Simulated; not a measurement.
## Quasiparticle gap of MoS2 (layered bulk) (P6_3/mmc)

Wanted: the gap of MoS2 (layered bulk) (P6_3/mmc) with a many-body correction, and the time that it takes.

Calculated with an electronic-structure code; HSE06, then G0W0 on it, plane waves, PAW.

**What was measured.**

- Gap 1.87 eV: direct gap at K (A transition); photoreflectance; 295 K; bulk crystal (commercial Bridgman-grown bulk crystal) (“Photoacoustic and modulated reflectance studies of indirect and direct band gap in van der Waals crystals”, 2017, pmc:5684221).

- Gap 1.32 eV: optical gap from UV-Vis absorption; UV-Vis absorption, Tauc plot; powder (hydrothermal flower-like powder) (“Highly Selective NH3 Sensor Based on MoS2/WS2 Heterojunction”, 2023, pmc:10305116).

- Gap 1.3 eV: indirect gap emission from PL; photoluminescence, 532 nm excitation; 300 K; bulk crystal (natural single crystal) (“Multiwavelength excitation Raman Scattering Analysis of bulk and 2 dimensional MoS2: Vibrational properties of atomically thin MoS2 layers”, 2015, arxiv:1506.03228).

Most raw output is cut from this account.

In doubt: masses and optical values from hybrid runs of this build are listed as unsure, which bears on the screening that GW takes from such a start.

**1. Starting point**

The structure is hexagonal, space group P6_3/mmc (No. 194). Conventional cell: a = 3.109 Å, b = 3.109 Å, c = 11.711 Å, α = 90.00°, β = 90.00°, γ = 120.00°. Nearest to Mo lie 6 S at 2.38 Å. S has 3 Mo at 2.38 Å nearest. Farther neighbours and most contacts between anions are not listed.

Coordinates:

```cif
data_structure
_symmetry_space_group_name_H-M 'P6_3/mmc'
_symmetry_Int_Tables_number 194
_cell_length_a 3.1091
_cell_length_b 3.1091
_cell_length_c 11.7112
_cell_angle_alpha 90.000
_cell_angle_beta 90.000
_cell_angle_gamma 120.000
_cell_volume 98.04
loop_
_atom_site_label
_atom_site_type_symbol
_atom_site_symmetry_multiplicity
_atom_site_Wyckoff_symbol
_atom_site_fract_x
_atom_site_fract_y
_atom_site_fract_z
_atom_site_occupancy
Mo1 Mo 2 c 0.33333 0.66667 0.25000 1
S1 S 4 f 0.66667 0.33333 0.38348 1
```

The structure was relaxed with PBEsol-D3(BJ). The runs that relaxed it are not among those shown.

The logs state that the PAW files were generated under PBE.

**2. The starting point: HSE06**

HSE06 mixes in a quarter of exact exchange at short range.

This step: DFT, HSE06, plane waves, PAW; PAW set soft_1.

File input.yaml:

```yaml
crystal:
  lattice:
    - [3.1090582659, 0.0, 0.0]
    - [-1.5545291329, 2.6925234401, 0.0]
    - [0.0, 0.0, 11.7111663891]
  atoms:
    - { symbol: Mo, position: [0.3333333333, 0.6666666667, 0.25] }
    - { symbol: S, position: [0.6666666667, 0.3333333333, 0.3834849812] }
    - { symbol: S, position: [0.6666666667, 0.3333333333, 0.1165150188] }
    - { symbol: Mo, position: [0.6666666667, 0.3333333333, 0.75] }
    - { symbol: S, position: [0.3333333333, 0.6666666667, 0.8834849812] }
    - { symbol: S, position: [0.3333333333, 0.6666666667, 0.6165150188] }
kpoints:
  mp_grid: { grid: [6, 6, 2] }
  band_path:
    path:
      - [0.0, 0.0, 0.0]
      - [0.5, 0.0, 0.0]
      - [0.33333333, 0.33333333, 0.0]
      - [0.0, 0.0, 0.5]
      - [0.5, 0.0, 0.5]
      - [0.33333333, 0.33333333, 0.5]
      - [0.1666666667, 0.1666666667, 0.0]
    npoints: 1
hamiltonian:
  xc: hse06
  pseudopotentials: { kind: paw, paw: { folder: soft_1 } }
scf:
  occupations: { method: fixed }
  n_extra_bands: 6
output:
  eigenvalues: true
```

Launch:

```console
> dft run input.yaml --threads 3 --pin off --max-ram 92160MiB --backend cuda --events-out ev --progress --plain --runs-dir out --devices 1 --max-vram 13GiB
```

The job ended after 14 s (1 × NVIDIA H100 80GB HBM3 (shared by 6 runs) with 3 threads of AMD EPYC 7R13 (Zen 3), shared host; peak memory 1.3 GiB).

This step gave:

* gap: 1.114 eV
* valence top at: Γ
* conduction bottom at: k = (0.167, 0.167, 0.000)
* least direct gap: 2.286 eV
* exact-exchange fraction: 0.25

Over mesh and listed points the gap is 1.114 eV, from k = Γ to k = (0.167, 0.167, 0.000). The least direct gap found is 2.286 eV, at k = (0.333, 0.333, 0.000).

**3. The quasiparticle correction**

G0W0 replaces the xc potential by a self-energy built once from the orbitals of the start. Levels are corrected in the window of bands that the input names, at points of the mesh.

This step: G0W0 on HSE06, plane waves, PAW; PAW set soft_1.

input.yaml, the sections that differ from step 2:

```yaml
kpoints:
  mp_grid: { grid: [9, 9, 2] }
scf:
  occupations: { method: fixed }
gw:
  n_empty_bands: 190
  ecut_chi: 90
  qp_bands: [v2, c2]
  qp_kpoints: band_edges
  screening: { model: contour_deformation }
# crystal, hamiltonian: as in step 2
# output: removed
```

The job ended after 77 s (1 × NVIDIA H100 80GB HBM3 (shared by 6 runs) with 3 threads; peak memory 2.1 GiB; 1.9 min of CPU time).

This step gave:

```
bands summed                                    : 216
RPA ε∞ on this mesh (eigenvalues)               : 6.608, 12.34, 12.34
plane waves in the screening matrix             : 205
q-points in the mesh                            : 162
G0W0 gap over the corrected points              : 1.181 eV
k of the valence top                            : 0, 0, 0
k of the conduction bottom                      : 0.1111, 0.2222, 0
starting gap on the mesh                        : 1.217 eV
Z at the valence top                            : 0.7771
Z at the conduction bottom                      : 0.7831
least direct G0W0 gap over the corrected points : 2.342 eV
```

Over 16 of 24 irreducible mesh points the G0W0 gap is 1.181 eV, from k = Γ to k = (0.111, 0.222, 0.000). The HSE06 gap of this run on the mesh is 1.217 eV. The two states that bound the G0W0 gap lie that far apart at the start, so the correction of the gap is 1.181 − 1.217 = −0.036 eV. The start of this run differs from the step before in mesh (6×6×2 and 9×9×2).

Labels follow the order of the start: v1 is the top filled band, c1 the lowest empty one; levels that stay degenerate share a row, the window can cut a multiplet, doubted levels are not marked in this list, bands outside the window were not corrected, and the list may be a part of the corrected levels. Levels before and after the correction, in eV, zero at the valence-band top of each column:

|  | conduction bottom | valence top |
| --- | --- | --- |
| HSE06 | 1.22 | 0.00 |
| G0W0 | 1.18 | 0.00 |

|  | level | occupation | energy (eV) |
| --- | --- | --- | --- |
| HSE06 | Γ v2 | 2 | -1.187 |
| HSE06 | Γ v1 | 2 | 0.000 |
| HSE06 | Γ c1-c2 | 0 | 2.748 |
| HSE06 | (0.111 0.222 0) v2 | 2 | -1.983 |
| HSE06 | (0.111 0.222 0) v1 | 2 | -1.894 |
| HSE06 | (0.111 0.222 0) c1 | 0 | 1.217 |
| HSE06 | (0.111 0.222 0) c2 | 0 | 2.225 |
| G0W0 | Γ v2 | 2 | -1.299 |
| G0W0 | Γ v1 | 2 | 0.000 |
| G0W0 | Γ c1-c2 | 0 | 2.721 |
| G0W0 | (0.111 0.222 0) v2 | 2 | -1.900 |
| G0W0 | (0.111 0.222 0) v1 | 2 | -1.802 |
| G0W0 | (0.111 0.222 0) c1 | 0 | 1.181 |
| G0W0 | (0.111 0.222 0) c2 | 0 | 2.221 |

The parts of the quasiparticle energy for the two states that bound the G0W0 gap, in eV on the run's own scale (QP = start + Σx + Σc − Vxc, with Σc at the quasiparticle energy):

| edge | k | band | start | Σx | Σc | Vxc | Z | QP |
| --- | --- | --- | --- | --- | --- | --- | --- | --- |
| valence top | Γ | 26 | 12.223 | −19.825 | 0.712 | −19.456 | 0.777 | 12.567 |
| conduction bottom | (0.111, 0.222, 0.000) | 27 | 13.441 | −13.502 | −3.631 | −17.439 | 0.783 | 13.748 |

For a hybrid start, Vxc holds its share of exact exchange.

**4. The runs together**

Each gap is the least one over the points named; times are wall times on shared hosts, not benchmarks. A G0W0 time includes the run's own self-consistent start. Runs with listed points see these and the mesh alone, so an edge that moves elsewhere is missed.

| level | mesh | files, cutoff | bands summed, screening | points | gap (eV) | valence top | conduction bottom | least direct gap (eV) | time |
| --- | --- | --- | --- | --- | --- | --- | --- | --- | --- |
| HSE06 | 6×6×2 | soft_1 PAW, 420 eV | - | mesh and listed points | 1.114 | Γ | (0.167, 0.167, 0.000) | 2.286 | 14 s |
| G0W0@HSE06 | 9×9×2 | soft_1 PAW, 420 eV | 216, 90 eV | 16 of 24 irreducible mesh points | 1.181 | Γ | (0.111, 0.222, 0.000) | 2.342 | 77 s |

Computed less measured, in eV, for the reports listed at the start; nothing is added to the computed values:

| row | computed (eV) | 1.87 eV (2017) | 1.32 eV (2023) | 1.3 eV (2015) |
| --- | --- | --- | --- | --- |
| HSE06, gap | 1.114 | −0.756 | −0.206 | −0.186 |
| G0W0@HSE06, gap | 1.181 | −0.689 | −0.139 | −0.119 |
| G0W0@HSE06, least direct gap | 2.342 | +0.472 | +1.022 | +1.042 |

**5. What came out**

- HSE06 gap over mesh and listed points: 1.114 eV, from k = Γ to k = (0.167, 0.167, 0.000)
- G0W0@HSE06 gap over 16 of 24 irreducible mesh points: 1.181 eV, from k = Γ to k = (0.111, 0.222, 0.000)
- GW settings: 9×9×2 mesh, 190 empty bands, screening to 90 eV, PAW set soft_1 files
- known limits: finite bands, screening cutoff and k mesh; no spin-orbit coupling in G0W0

What this shows: Over 16 of 24 irreducible mesh points the G0W0 gap is 1.181 eV, from k = Γ to k = (0.111, 0.222, 0.000). The HSE06 gap of this run on the mesh is 1.217 eV. The two states that bound the G0W0 gap lie that far apart at the start, so the correction of the gap is 1.181 − 1.217 = −0.036 eV. The valence state moves by 12.567 − 12.223 = +0.344 eV and the conduction state by 13.748 − 13.441 = +0.307 eV, on the run's own scale; how far single levels stand from their limit in bands is not shown. Over mesh and listed points, HSE06 puts the conduction bottom at k = (0.167, 0.167, 0.000), where no G0W0 correction was computed. The G0W0 gap over the whole zone is therefore not known from this run; at its settings it can only be equal to or under the 1.181 eV found, and no correction is carried over from another point. For the start itself the gap is 1.114 eV over mesh and listed points and 1.217 eV on the mesh of the G0W0 run, in runs that differ in mesh (6×6×2 and 9×9×2). No second run with other bands and screening cutoff is shown, so the distance to the basis limit is not known. On another start, G0W0@PBEsol runs of this series (9×9×2 mesh, soft_1 PAW; not shown as steps) give 0.937 eV with 129 bands and 60 eV and 1.035 eV with 434 bands and 150 eV. G0W0 on other starts in this series, not shown as steps and not all at these settings: 0.937 eV on PBEsol (9×9×2, soft_1 PAW, 129 bands, 60 eV). Two runs of this series at another level, not shown as steps, test spin-orbit coupling. PBEsol+SOC against PBEsol: 0.541 − 0.545 = −0.004 eV, with the same mesh, set of files (read in its fully relativistic form for the spin-orbit run) and cutoff, and both edges at the same k points. The spin-orbit run sees mesh and listed points alone, so its gap is an upper bound: the coupling can move an edge off these points, and the change over the zone, its sign included where it is small, is not known. What spin-orbit coupling does to the G0W0 levels was not computed, so no sum with the G0W0 gap is formed. Against experiment, G0W0@HSE06 at 1.181 eV lies −0.689 eV from 1.87 eV (2017), −0.139 eV from 1.32 eV (2023) and −0.119 eV from 1.3 eV (2015). The reports themselves run from 1.3 eV to 1.87 eV. The differences hold parts that these runs do not separate: finite bands, cutoffs and mesh, points of the zone that were not corrected, the start of G0W0, spin-orbit coupling missing from it, static nuclei, no electron-hole attraction, a cell that is not a measured one, and what each experiment reads as the gap. How much each gives is not known from the steps shown. The G0W0 runs are scalar-relativistic. No pair of G0W0 runs that differ in the mesh alone is shown (9×9×2 is a supercell whose nearest images lie 23 Å apart), so the error from the mesh is not known here. G0W0 is shown with one set of atomic data (soft_1 PAW), so the error from the files is not known here.

[Paths, hosts, dates, memory and timing lines, banners, echoed tables and standing remarks are left out of the program output.]

[Logs are printed without paths, hosts, clocks, repeated set-up lines and the standing remarks that a program may print on its own settings, such as how far it seeks lower states.]

[Runs of the session that timed out or met a known fault of the program may be left out.]

[Cells called generated may have been cut or substituted from an entry of the Crystallography Open Database or the Materials Project.]

[Hosts, paths, dates, database ids (printed as entryN), source tags and the programs' standing remarks are cut or masked in the printed files.]

[Where an RPA ε∞ is given, it is that of the G0W0 mesh and is not shown converged in it. Names of k-points follow the symmetry that the program found, which can be lower than the space group named. Band edges on a path are those of the sampled points; other points can move an edge, and change direct to indirect where valleys lie close.]

[Hybrid gaps are those of their k-mesh and are not shown converged in it.]
